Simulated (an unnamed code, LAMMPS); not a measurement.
**A ladder of settings on ionic liquid triethylsulfonium BF4- at 350 K (81 atoms)**

Aim: see how far forces, energy, pressure and gap of ionic liquid triethylsulfonium BF4- at 350 K (81 atoms) move when the settings change, and what each change costs. A setting counts as converged where the r.m.s. difference of forces stays under 1 % of the r.m.s. force.

Main program and level: unnamed code; Kohn-Sham DFT, PBE+D4, PAW (set soft_2), plane waves.

## 1. The structure

The cell holds 81 atoms: 18 C, 3 S, 45 H, 3 B and 12 F. Cell: a = 9.461 Å, b = 9.461 Å, c = 9.461 Å, α = 90.0°, β = 90.0°, γ = 90.0°. 3 triethylsulfonium, 3 BF4- placed at random, at 1.21 g/cm³; overlaps pushed apart, then 10 ps at 700 K with stiff harmonic cages for PF6 and BF4 with UFF radii; MMFF94 bonds, angles, torsions, charges and radii (Halgren, J. Comput. Chem. 17, 490 (1996)) in harmonic and 12-6 forms; charges of ions scaled by 0.8. Snapshot after 30 ps at 350 K and fixed volume.

What the set-up can't give: The network of contacts between molecules at the start is that of the classical potential that made the cell, and needn't be the one that DFT or experiment would give. The density was typed from a rule of thumb and may lie off the real one at this temperature. Only the Γ point is sampled in the main run, in a cell whose shortest periodic width is 9 Å.

## 2. The classical run that made the cell

A classical potential makes the cell.

This step: classical MD, stiff harmonic cages for PF6 and BF4 with UFF radii; MMFF94 bonds, angles, torsions, charges and radii (Halgren, J. Comput. Chem. 17, 490 (1996)) in harmonic and 12-6 forms; charges of ions scaled by 0.8 (LAMMPS 22 Jul 2025 - Update 4).

in.lmp reads:

```
# ionic liquid triethylsulfonium BF4-
units real
atom_style full
boundary p p p
bond_style harmonic
angle_style harmonic
dihedral_style opls
improper_style harmonic
special_bonds lj 0 0 0.5 coul 0 0 0.75
read_data data.lmp
neigh_modify delay 0 every 1 check yes one 4000
comm_modify cutoff 12.0
timestep 0.5
thermo_style custom step time temp pe press density
thermo_modify norm yes
# push overlapping molecules apart
pair_style soft 2.6
pair_coeff * * 0.0
variable a equal ramp(1,60)
fix ad all adapt 1 pair soft a * * v_a
velocity all create 700 616734 mom yes dist gaussian
fix lim all nve/limit 0.03
fix lan all langevin 700 700 50 616735 zero yes
thermo 1000
run 3000 post no
unfix ad
pair_style lj/cut/coul/long 8.5
pair_modify mix arithmetic tail yes
pair_coeff 1 1 0.0678 3.3680   # C
pair_coeff 2 2 0.2681 3.6400   # S
pair_coeff 3 3 0.0216 2.5400   # H
pair_coeff 4 4 0.1800 3.6375   # B
pair_coeff 5 5 0.0500 2.9970   # F
kspace_style pppm 1.0e-4
# [... 17 lines left out ...]
compute msd all msd com yes
thermo 7500
fix md all nvt temp 350 350 100
run 30000 post no
print "== T350: mean square displacement over the hold $(c_msd[4]:%.2f) A^2"
unfix md
uncompute msd
write_dump all custom T350.dump id type xs ys zs modify sort id
```

The run is started by

```bash
$ lmp -in in.lmp -log none -nocite
```

Numbers of over 12 decimals in the logs are rounded to 6 here.

Log:

```text
LAMMPS (22 Jul 2025 - Update 4)
Reading data file ...
  orthogonal box = (0 0 0) to (9.46121 9.46121 9.46121)
  81 atoms
  orthogonal box = (0 0 0) to (9.46121 9.46121 9.46121)
  93 bonds
  117 angles
  135 dihedrals
WARNING: Bond/angle/dihedral extent > half of periodic box length
   Step          Time           Temp          PotEng         Press         Density
         0   0              700            0.12019882     7844.4519      1.2119984
      1000   500            609.85796      1.9381763      34297.695      1.2119984
      2000   1000           647.60203      1.7474579      33086.815      1.2119984
[... 46 lines left out ...]
5000 steps with 81 atoms
WARNING: Bond/angle/dihedral extent > half of periodic box length
   Step          Time           Temp          PotEng         Press         Density
[... 2 lines left out ...]
     30000   29000          323.9352      -0.69843744     11756.531      1.2119984
     37500   36500          318.74317     -0.9176382      7898.9825      1.2119984
     45000   44000          349.48702     -0.67752383    -7766.4841      1.2119984
     47000   46000          416.65922     -0.79677819     4011.1649      1.2119984
WARNING: Bond/angle/dihedral extent > half of periodic box length
30000 steps with 81 atoms
== T350: mean square displacement over the hold 6.14 A^2
```

The input also reads data.lmp (atoms, bonds and types; not printed here).

## 3. Plane-wave single point

The first run fixes the reference, at a cutoff of 420 eV.

input.yaml reads:

```yaml
crystal:
  lattice:
    - [9.46121, 0.0, 0.0]
    - [0.0, 9.46121, 0.0]
    - [0.0, 0.0, 9.46121]
  atoms:
    - { symbol: C, position: [0.82455, 0.2898, 0.6004] }
    - { symbol: C, position: [0.95484, 0.31842, 0.51067] }
    - { symbol: S, position: [0.08434, 0.17541, 0.51453] }
    - { symbol: C, position: [0.99827, 0.08288, 0.36113] }
    - { symbol: C, position: [0.08369, 0.94911, 0.31848] }
    - { symbol: C, position: [0.22476, 0.26108, 0.41559] }
    - { symbol: C, position: [0.34725, 0.30156, 0.50733] }
    - { symbol: H, position: [0.74607, 0.36513, 0.55254] }
    - { symbol: H, position: [0.83435, 0.32791, 0.70898] }
    - { symbol: H, position: [0.77861, 0.18419, 0.58732] }
    - { symbol: H, position: [0.98848, 0.42616, 0.55886] }
    - { symbol: H, position: [0.94178, 0.34989, 0.40502] }
    - { symbol: H, position: [0.89288, 0.05043, 0.39246] }
    - { symbol: H, position: [0.99387, 0.16148, 0.27496] }
    - { symbol: H, position: [0.02562, 0.90385, 0.23585] }
    - { symbol: H, position: [0.18892, 0.96808, 0.28928] }
    - { symbol: H, position: [0.10398, 0.87581, 0.4085] }
    - { symbol: H, position: [0.26854, 0.18635, 0.33852] }
    - { symbol: H, position: [0.18003, 0.35074, 0.36507] }
    - { symbol: H, position: [0.44367, 0.32656, 0.45062] }
    - { symbol: H, position: [0.37932, 0.22107, 0.58884] }
    - { symbol: H, position: [0.30199, 0.38349, 0.579] }
    - { symbol: C, position: [0.09364, 0.43526, 0.04527] }
    - { symbol: C, position: [0.05336, 0.31362, 0.95094] }
    - { symbol: S, position: [0.13974, 0.14852, 0.00939] }
    - { symbol: C, position: [0.06766, 0.02168, 0.87202] }
    - { symbol: C, position: [0.92063, 0.96627, 0.91162] }
    - { symbol: C, position: [0.31629, 0.18056, 0.92184] }
    - { symbol: C, position: [0.41236, 0.06105, 0.96125] }
    - { symbol: H, position: [0.04599, 0.53369, 0.00155] }
    - { symbol: H, position: [0.05112, 0.41174, 0.14899] }
    - { symbol: H, position: [0.19918, 0.45814, 0.05628] }
    - { symbol: H, position: [0.93863, 0.29908, 0.9471] }
    - { symbol: H, position: [0.08175, 0.33249, 0.83795] }
    - { symbol: H, position: [0.12954, 0.93319, 0.87132] }
    - { symbol: H, position: [0.06222, 0.06339, 0.77023] }
    - { symbol: H, position: [0.91237, 0.91829, 0.01611] }
    - { symbol: H, position: [0.85836, 0.06023, 0.90606] }
    - { symbol: H, position: [0.87316, 0.90187, 0.82814] }
    - { symbol: H, position: [0.35854, 0.27883, 0.94771] }
    - { symbol: H, position: [0.30629, 0.17284, 0.8045] }
    - { symbol: H, position: [0.4325, 0.06644, 0.07438] }
    - { symbol: H, position: [0.50806, 0.06279, 0.8946] }
    - { symbol: H, position: [0.35305, 0.96585, 0.95245] }
    - { symbol: C, position: [0.43201, 0.67213, 0.15794] }
    - { symbol: C, position: [0.55656, 0.63606, 0.24986] }
    - { symbol: S, position: [0.62732, 0.80677, 0.31856] }
    - { symbol: C, position: [0.75928, 0.72613, 0.43075] }
    - { symbol: C, position: [0.88157, 0.66585, 0.35239] }
    - { symbol: C, position: [0.49973, 0.82896, 0.46877] }
    - { symbol: C, position: [0.50943, 0.96287, 0.56017] }
    - { symbol: H, position: [0.32888, 0.69745, 0.21108] }
    - { symbol: H, position: [0.40494, 0.57784, 0.09675] }
    - { symbol: H, position: [0.45754, 0.76001, 0.09169] }
    - { symbol: H, position: [0.64017, 0.57901, 0.18669] }
    - { symbol: H, position: [0.52506, 0.56682, 0.33901] }
    - { symbol: H, position: [0.79385, 0.80122, 0.51063] }
    - { symbol: H, position: [0.70058, 0.64833, 0.48048] }
    - { symbol: H, position: [0.97394, 0.66099, 0.40515] }
    - { symbol: H, position: [0.85941, 0.56073, 0.32042] }
    - { symbol: H, position: [0.88634, 0.73085, 0.25182] }
    - { symbol: H, position: [0.51362, 0.73238, 0.53481] }
    - { symbol: H, position: [0.39773, 0.82496, 0.41373] }
    - { symbol: H, position: [0.47165, 0.95575, 0.6725] }
    - { symbol: H, position: [0.61672, 0.99944, 0.57618] }
    - { symbol: H, position: [0.44258, 0.04154, 0.50979] }
    - { symbol: B, position: [0.20961, 0.6519, 0.71042] }
    - { symbol: F, position: [0.29687, 0.75442, 0.75421] }
    - { symbol: F, position: [0.06577, 0.67296, 0.74077] }
    - { symbol: F, position: [0.24444, 0.5158, 0.77283] }
    - { symbol: F, position: [0.21985, 0.64751, 0.56012] }
    - { symbol: B, position: [0.63632, 0.2229, 0.21002] }
    - { symbol: F, position: [0.51292, 0.30378, 0.18096] }
    - { symbol: F, position: [0.72365, 0.33486, 0.25753] }
    - { symbol: F, position: [0.70078, 0.181, 0.087] }
    - { symbol: F, position: [0.62323, 0.14185, 0.33075] }
    - { symbol: B, position: [0.64522, 0.59984, 0.79374] }
    - { symbol: F, position: [0.63341, 0.74859, 0.76413] }
    - { symbol: F, position: [0.56614, 0.54702, 0.90973] }
    - { symbol: F, position: [0.78648, 0.55572, 0.78958] }
    - { symbol: F, position: [0.59266, 0.50597, 0.68767] }
kpoints:
  mp_grid: { grid: [1, 1, 1] }
hamiltonian:
  xc: pbe
  dispersion: d4
scf:
  occupations: { method: fixed }
output:
  forces: true
  stress: true
  populations: true
  dos:
    method: { smearing: { sigma: 0.08 } }
    de: 0.1
    projected: { site_lists: { B: [B], C: [C], F: [F], H: [H], S: [S] } }
  eigenvalues: true
  write_density: true
  write_potential: true
  volumetric_format: npy
```

The run is started by

```bash
$ dft run input.yaml --threads 4 --pin off --max-ram 8192MiB --backend cpu --events-out ev --progress --plain --runs-dir out
```

Log:

```text
Engine: dft, aarch64-unknown-linux-gnu
Pseudopotentials: kind: paw
Pseudopotential: C, paw, valence charge 4, recommended cutoff 420 eV (normal), C.paw
Pseudopotential: S, paw, valence charge 6, recommended cutoff 420 eV (normal), S.paw
Pseudopotential: H, paw, valence charge 1, recommended cutoff 420 eV (normal), H.paw
Pseudopotential: B, paw, valence charge 3, recommended cutoff 420 eV (normal), B.paw
Pseudopotential: F, paw, valence charge 7, recommended cutoff 420 eV (normal), F.paw
[... 5 lines on functional and potentials left out ...]
Crystal: 81 atoms, lattice volume = 846.915 Å³
Basis set: ecut = 420 eV, 16519 PW (Γ), exchange–correlation on 128×128×128 points (8 copies of the dense FFT grid, shifted against one another)
Bands: 195, of which v1, the nominal top of the filled ones, is band 114 counted from 1 (113 counted from 0)
Symmetry: 1 space group operations
Space group: P1 (ITA 1), of the structure as read, at distance tolerance 9.5e-5 Å
k-points: 1
[... 11 lines on functional and potentials left out ...]
Initial density: superposition of atomic densities (neutral atoms: chi_scale 0, normalization atom), corrected by the library's trained network
Initial wavefunctions: pseudopotential atomic-orbital guess
Functional: x = pbe(κ = 0.804, μ = 0.219515), c = pbe(β = 0.066725)
SCF iter   1: F=—  HF=-18126.327083 eV  |F-HF|=—  |Δ(HF+E_count)|=         —  Δρ=4.48e-3  dr2=4.33e-1  ethr=1.77e-3  ⟨swp⟩=4.0  Hψ=697  notcnv=0  defer=76
preconditioner: auto → Resta (q_TF=auto, 2.192 Å⁻¹)  ε∞=2.5  [insulator: Δε(μ)=3.950 eV  Ē_g=15.622 eV  n_scr=146 (ndim 8)  ℏωp=18.9 eV  f_vac=0.223  ε∞_Penn≈2.5]
SCF iter   2: F=—  HF=-18126.213167 eV  |F-HF|=—  |Δ(HF+E_count)|=   1.14e-1  Δρ=2.23e-3  dr2=7.65e-2  ethr=1.90e-4  ⟨swp⟩=3.0  Hψ=339  notcnv=0  defer=79
SCF iter   3: F=—  HF=-18126.194899 eV  |F-HF|=—  |Δ(HF+E_count)|=   1.83e-2  Δρ=8.74e-4  dr2=1.10e-2  ethr=3.36e-5  ⟨swp⟩=2.0  Hψ=190  notcnv=0  defer=79
SCF iter   4: F=—  HF=-18126.193251 eV  |F-HF|=—  |Δ(HF+E_count)|=   1.65e-3  Δρ=5.75e-4  dr2=2.11e-3  ethr=4.81e-6  ⟨swp⟩=2.0  Hψ=232  notcnv=0  defer=79
SCF iter   5: F=—  HF=-18126.192856 eV  |F-HF|=—  |Δ(HF+E_count)|=   3.96e-4  Δρ=1.72e-4  dr2=2.37e-4  ethr=9.24e-7  ⟨swp⟩=2.0  Hψ=339  notcnv=0  defer=79
SCF iter   6: F=—  HF=-18126.192859 eV  |F-HF|=—  |Δ(HF+E_count)|=   3.26e-6  Δρ=5.27e-5  dr2=2.40e-5  ethr=1.04e-7  ⟨swp⟩=2.0  Hψ=230  notcnv=0  defer=75
SCF iter   7: F=—  HF=-18126.193749 eV  |F-HF|=—  |Δ(HF+E_count)|=   8.90e-4  Δρ=1.74e-5  dr2=2.24e-6  ethr=1.05e-8  ⟨swp⟩=2.0  Hψ=231  notcnv=0  defer=75
SCF iter   8: F=—  HF=-18126.193750 eV  |F-HF|=—  |Δ(HF+E_count)|=   8.60e-7  Δρ=7.98e-6  dr2=3.86e-7  ethr=9.81e-10  ⟨swp⟩=2.0  Hψ=231  notcnv=0  defer=75
SCF iter   9: F=-18126.193750 eV  HF=-18126.193750 eV  |F-HF|=5.77e-9  |Δ(HF+E_count)|=   2.54e-8  Δρ=2.43e-6  dr2=3.80e-8  ethr=4.39e-11  ⟨swp⟩=22.0  Hψ=2041  notcnv=0
SCF 1 converged in 9 iterations: F = -18126.193750 eV  dr2 = 3.80e-8
  greatest PAW one-centre occupation: 0.931 electrons in one spin orbital (limit 2), on the F atom at site 67 (counted from 0), in its partial waves of l = 0
WARN: The input density's exchange-correlation potential varies sharply where the density is thin. Do not read a vacuum level from v_tot or v_xc, or from such a field of the output density. On a cell that repeats whose density bears no net charge and no dipole along the vacuum's axis use v_es (v_loc + v_h of the components); [...]
SCF converged after 9 iterations
Free energy (F): -18126.193750 eV
Harris-Foulkes:  -18126.193750 eV  (|F-HF|=5.77e-9)
Internal energy: -18126.193750 eV  (E = F + TS)
E sigma→0 (E₀):  -18126.193750 eV
Fermi energy:    -0.912981 eV
--- Per-component energies (eV) ---
  E_band       = -1813.790894
  E_kinetic    = 5224.339761
  E_local      = -18281.695842  (includes V_loc(G=0)·N_el)
  E_nonlocal   = 1566.477038
  E_hartree    = 6925.246083
  E_xc         = -2616.475676
  E_vxc        = -3197.848769  (∫ρ·V_xc dr)
  E_paw        = -6261.212183  (= ΣΔE_a)
  E_vpaw       = -975.522025  (= ΣTr[D̂ρ^β])
  E_aug_tail   = -0.037321  (compensation charges beyond the density's cutoff)
  E_ewald      = -4679.013474
  E_disp       = -3.822135  (pairwise vdW)
  E_smearing   = -0.000000  (= −TS)
  E_closure    = 0.000000  (closes the sum)
  Σ components = -18126.193750   (vs F -18126.193750, Δ=0.00e0)
--- Forces (eV/Å), atoms counted from 1 ---
  atom   1  C     -0.98245801     0.59600266    -1.39186162
  atom   2  C      0.30651503     2.07086337     3.33340410
  atom   3  S     -0.80792557     0.66357605    -1.55900883
  atom   4  C      1.50327576    -0.88048866     0.13841498
  atom   5  C     -0.41725573     0.87641371     2.67392781
  atom   6  C      1.64660310    -1.63636507    -0.05816162
  atom   7  C     -0.75833293     0.31831437     2.85880604
  atom   8  H      0.20039270    -0.61206972     0.49378178
  atom   9  H      0.13741040    -0.38519298     0.05491974
  atom  10  H      0.03698218    -0.02085461     0.21241226
  atom  11  H      0.78615869    -1.63205460    -0.31887115
  atom  12  H     -0.63717905    -0.36128619    -1.79063023
  atom  13  H     -0.38892035     0.27447752     0.25763200
  atom  14  H     -0.13450884    -0.13273244     0.35126582
[...]
atom  80  F      1.16913394     0.85440900     1.24785384
  atom  81  F     -1.12660937     0.67702301    -1.89248980
  max |Σ_I F_I| component: 5.62e-5 eV/Å
--- Stress (GPa, compression-positive) ---
        3.394260       0.789461       0.851880
        0.789459       0.629141       0.714440
        0.851878       0.714437       0.821895
  P = ⅓ Tr σ = 1.6151 GPa (16.151 kbar)
--- Band table (eV) ---
  k-point 0: bands = ["-24.2970", "-23.7951", "-23.3275", "-23.1612", [... 179 levels ...], "10.8950", "10.9653", "11.0642", "11.1147", "11.1912", "11.2890", "11.2979", "11.4489", "11.5938", "11.6730", "11.6970", "11.7877"]
--- Löwdin populations: 81 sites ---
  site symbol       q [e]
     0      C      4.4451
     1      C      4.3545
     2      S      5.2489
[...]
80      F      7.4174
  spilling = 0.011619 (of n_electrons = 228.000000)
```

Run time: 6.4 s. Hardware: 4 threads of Arm Neoverse V2, shared host; peak memory 0.85 GiB.

In the SCF lines HF is the Harris–Foulkes energy and dr2 the Hartree energy of the density residual, in eV; the loop may stop once dr2 is under the threshold and the program's other checks hold. Hψ counts applications of the Hamiltonian.

The program notes that the exchange-correlation potential is rough where the density is thin.

Numbers from this run:

| Property | Result |
| --- | --- |
| free energy | -18126.1938 eV |
| free energy per atom | -223.7802 eV/atom |
| SCF cycles | 9 |
| pressure | 1.615 GPa |
| r.m.s. force component | 1.027 eV/Å |
| longest force | 4.477 eV/Å |
| Fermi energy | -0.913 eV |
| gap (highest filled to lowest empty level) | 3.429 eV |
| spilling of the projection | 0.01162 |

The r.m.s. force component of 1.0 eV/Å and the pressure of 1.6 GPa set the scale for the differences below.

## 4. K-mesh 2×2×2

Large cells are often run on few k-points; this run checks whether the reference had enough.

input.yaml, the sections that differ from step 3:

```yaml
kpoints:
  mp_grid: { grid: [2, 2, 2] }
output:
  forces: true
  stress: true
  populations: true
  dos:
    method: { smearing: { sigma: 0.15 } }
    de: 0.1
    projected: { site_lists: { B: [B], C: [C], F: [F], H: [H], S: [S] } }
  eigenvalues: true
# crystal, hamiltonian, scf: as in step 3
```

Log:

```text
[...]
Crystal: 81 atoms, lattice volume = 846.915 Å³
Basis set: ecut = 420 eV, 16519 PW (Γ), exchange–correlation on 128×128×128 points (8 copies of the dense FFT grid, shifted against one another)
Bands: 195, of which v1, the nominal top of the filled ones, is band 114 counted from 1 (113 counted from 0)
Symmetry: 1 space group operations
[...]
k-points: 8
[...]
SCF iter   1: F=—  HF=-18126.339342 eV  |F-HF|=—  |Δ(HF+E_count)|=         —  Δρ=4.47e-3  dr2=4.33e-1  ethr=1.77e-3  ⟨swp⟩=4.0  Hψ=5564  notcnv=0  defer=608
[...]
SCF iter   8: F=—  HF=-18126.206538 eV  |F-HF|=—  |Δ(HF+E_count)|=   8.84e-7  Δρ=7.83e-6  dr2=3.79e-7  ethr=9.75e-10  ⟨swp⟩=2.0  Hψ=1848  notcnv=0  defer=600
SCF iter   9: F=-18126.206538 eV  HF=-18126.206538 eV  |F-HF|=7.67e-9  |Δ(HF+E_count)|=   2.94e-8  Δρ=2.52e-6  dr2=4.01e-8  ethr=4.39e-11  ⟨swp⟩=17.6  Hψ=12816  notcnv=0
SCF 1 converged in 9 iterations: F = -18126.206538 eV  dr2 = 4.01e-8
[...]
SCF converged after 9 iterations
Free energy (F): -18126.206538 eV
[...]
Internal energy: -18126.206538 eV  (E = F + TS)
E sigma→0 (E₀):  -18126.206538 eV
Fermi energy:    -0.913748 eV
[...]
Σ components = -18126.206538   (vs F -18126.206538, Δ=0.00e0)
--- Forces (eV/Å), atoms counted from 1 ---
  atom   1  C     -0.98020849     0.58147828    -1.38853381
  atom   2  C      0.30819842     2.06943166     3.31945257
  atom   3  S     -0.83688108     0.65746599    -1.54364615
  atom   4  C      1.51603942    -0.88290843     0.15135184
[...]
atom  81  F     -1.12871544     0.68106806    -1.89048507
  max |Σ_I F_I| component: 5.44e-5 eV/Å
--- Stress (GPa, compression-positive) ---
        3.385632       0.790017       0.849396
        0.790015       0.630150       0.704919
        0.849394       0.704915       0.810298
  P = ⅓ Tr σ = 1.6087 GPa (16.087 kbar)
--- Band table (eV; the first three rows and the last of 8) ---
[...]
--- Löwdin populations: 81 sites ---
  site symbol       q [e]
     0      C      4.4451
     1      C      4.3542
     2      S      5.2477
[...]
80      F      7.4173
  spilling = 0.011620 (of n_electrons = 228.000000)
```

Run time: 36 s. Hardware: 4 threads; peak memory 3.6 GiB.

Forces differ from the reference by 5.8 meV/Å r.m.s., 0.57 % of their size, within a tolerance of 1 %; the energy by -0.16 meV/atom and the gap by -0.012 eV. It took 36 s and 9 cycles; the reference's time can't be set against it, since the two runs asked for unlike analyses.

(Continued in part 2 of 3.)

[Logs are printed without paths, hosts, clocks, repeated set-up lines and the standing remarks that a program may print on its own settings, such as how far it seeks lower states.]

[Hosts, paths, dates, database ids (printed as entryN), source tags and the programs' standing remarks are cut or masked in the printed files.]

[The MMFF94 radii named for the starting cell were scaled by 0.96; in molecules described by MMFF94, hydrogen bound to N, O or S took a small fixed 12-6 site in their place.]
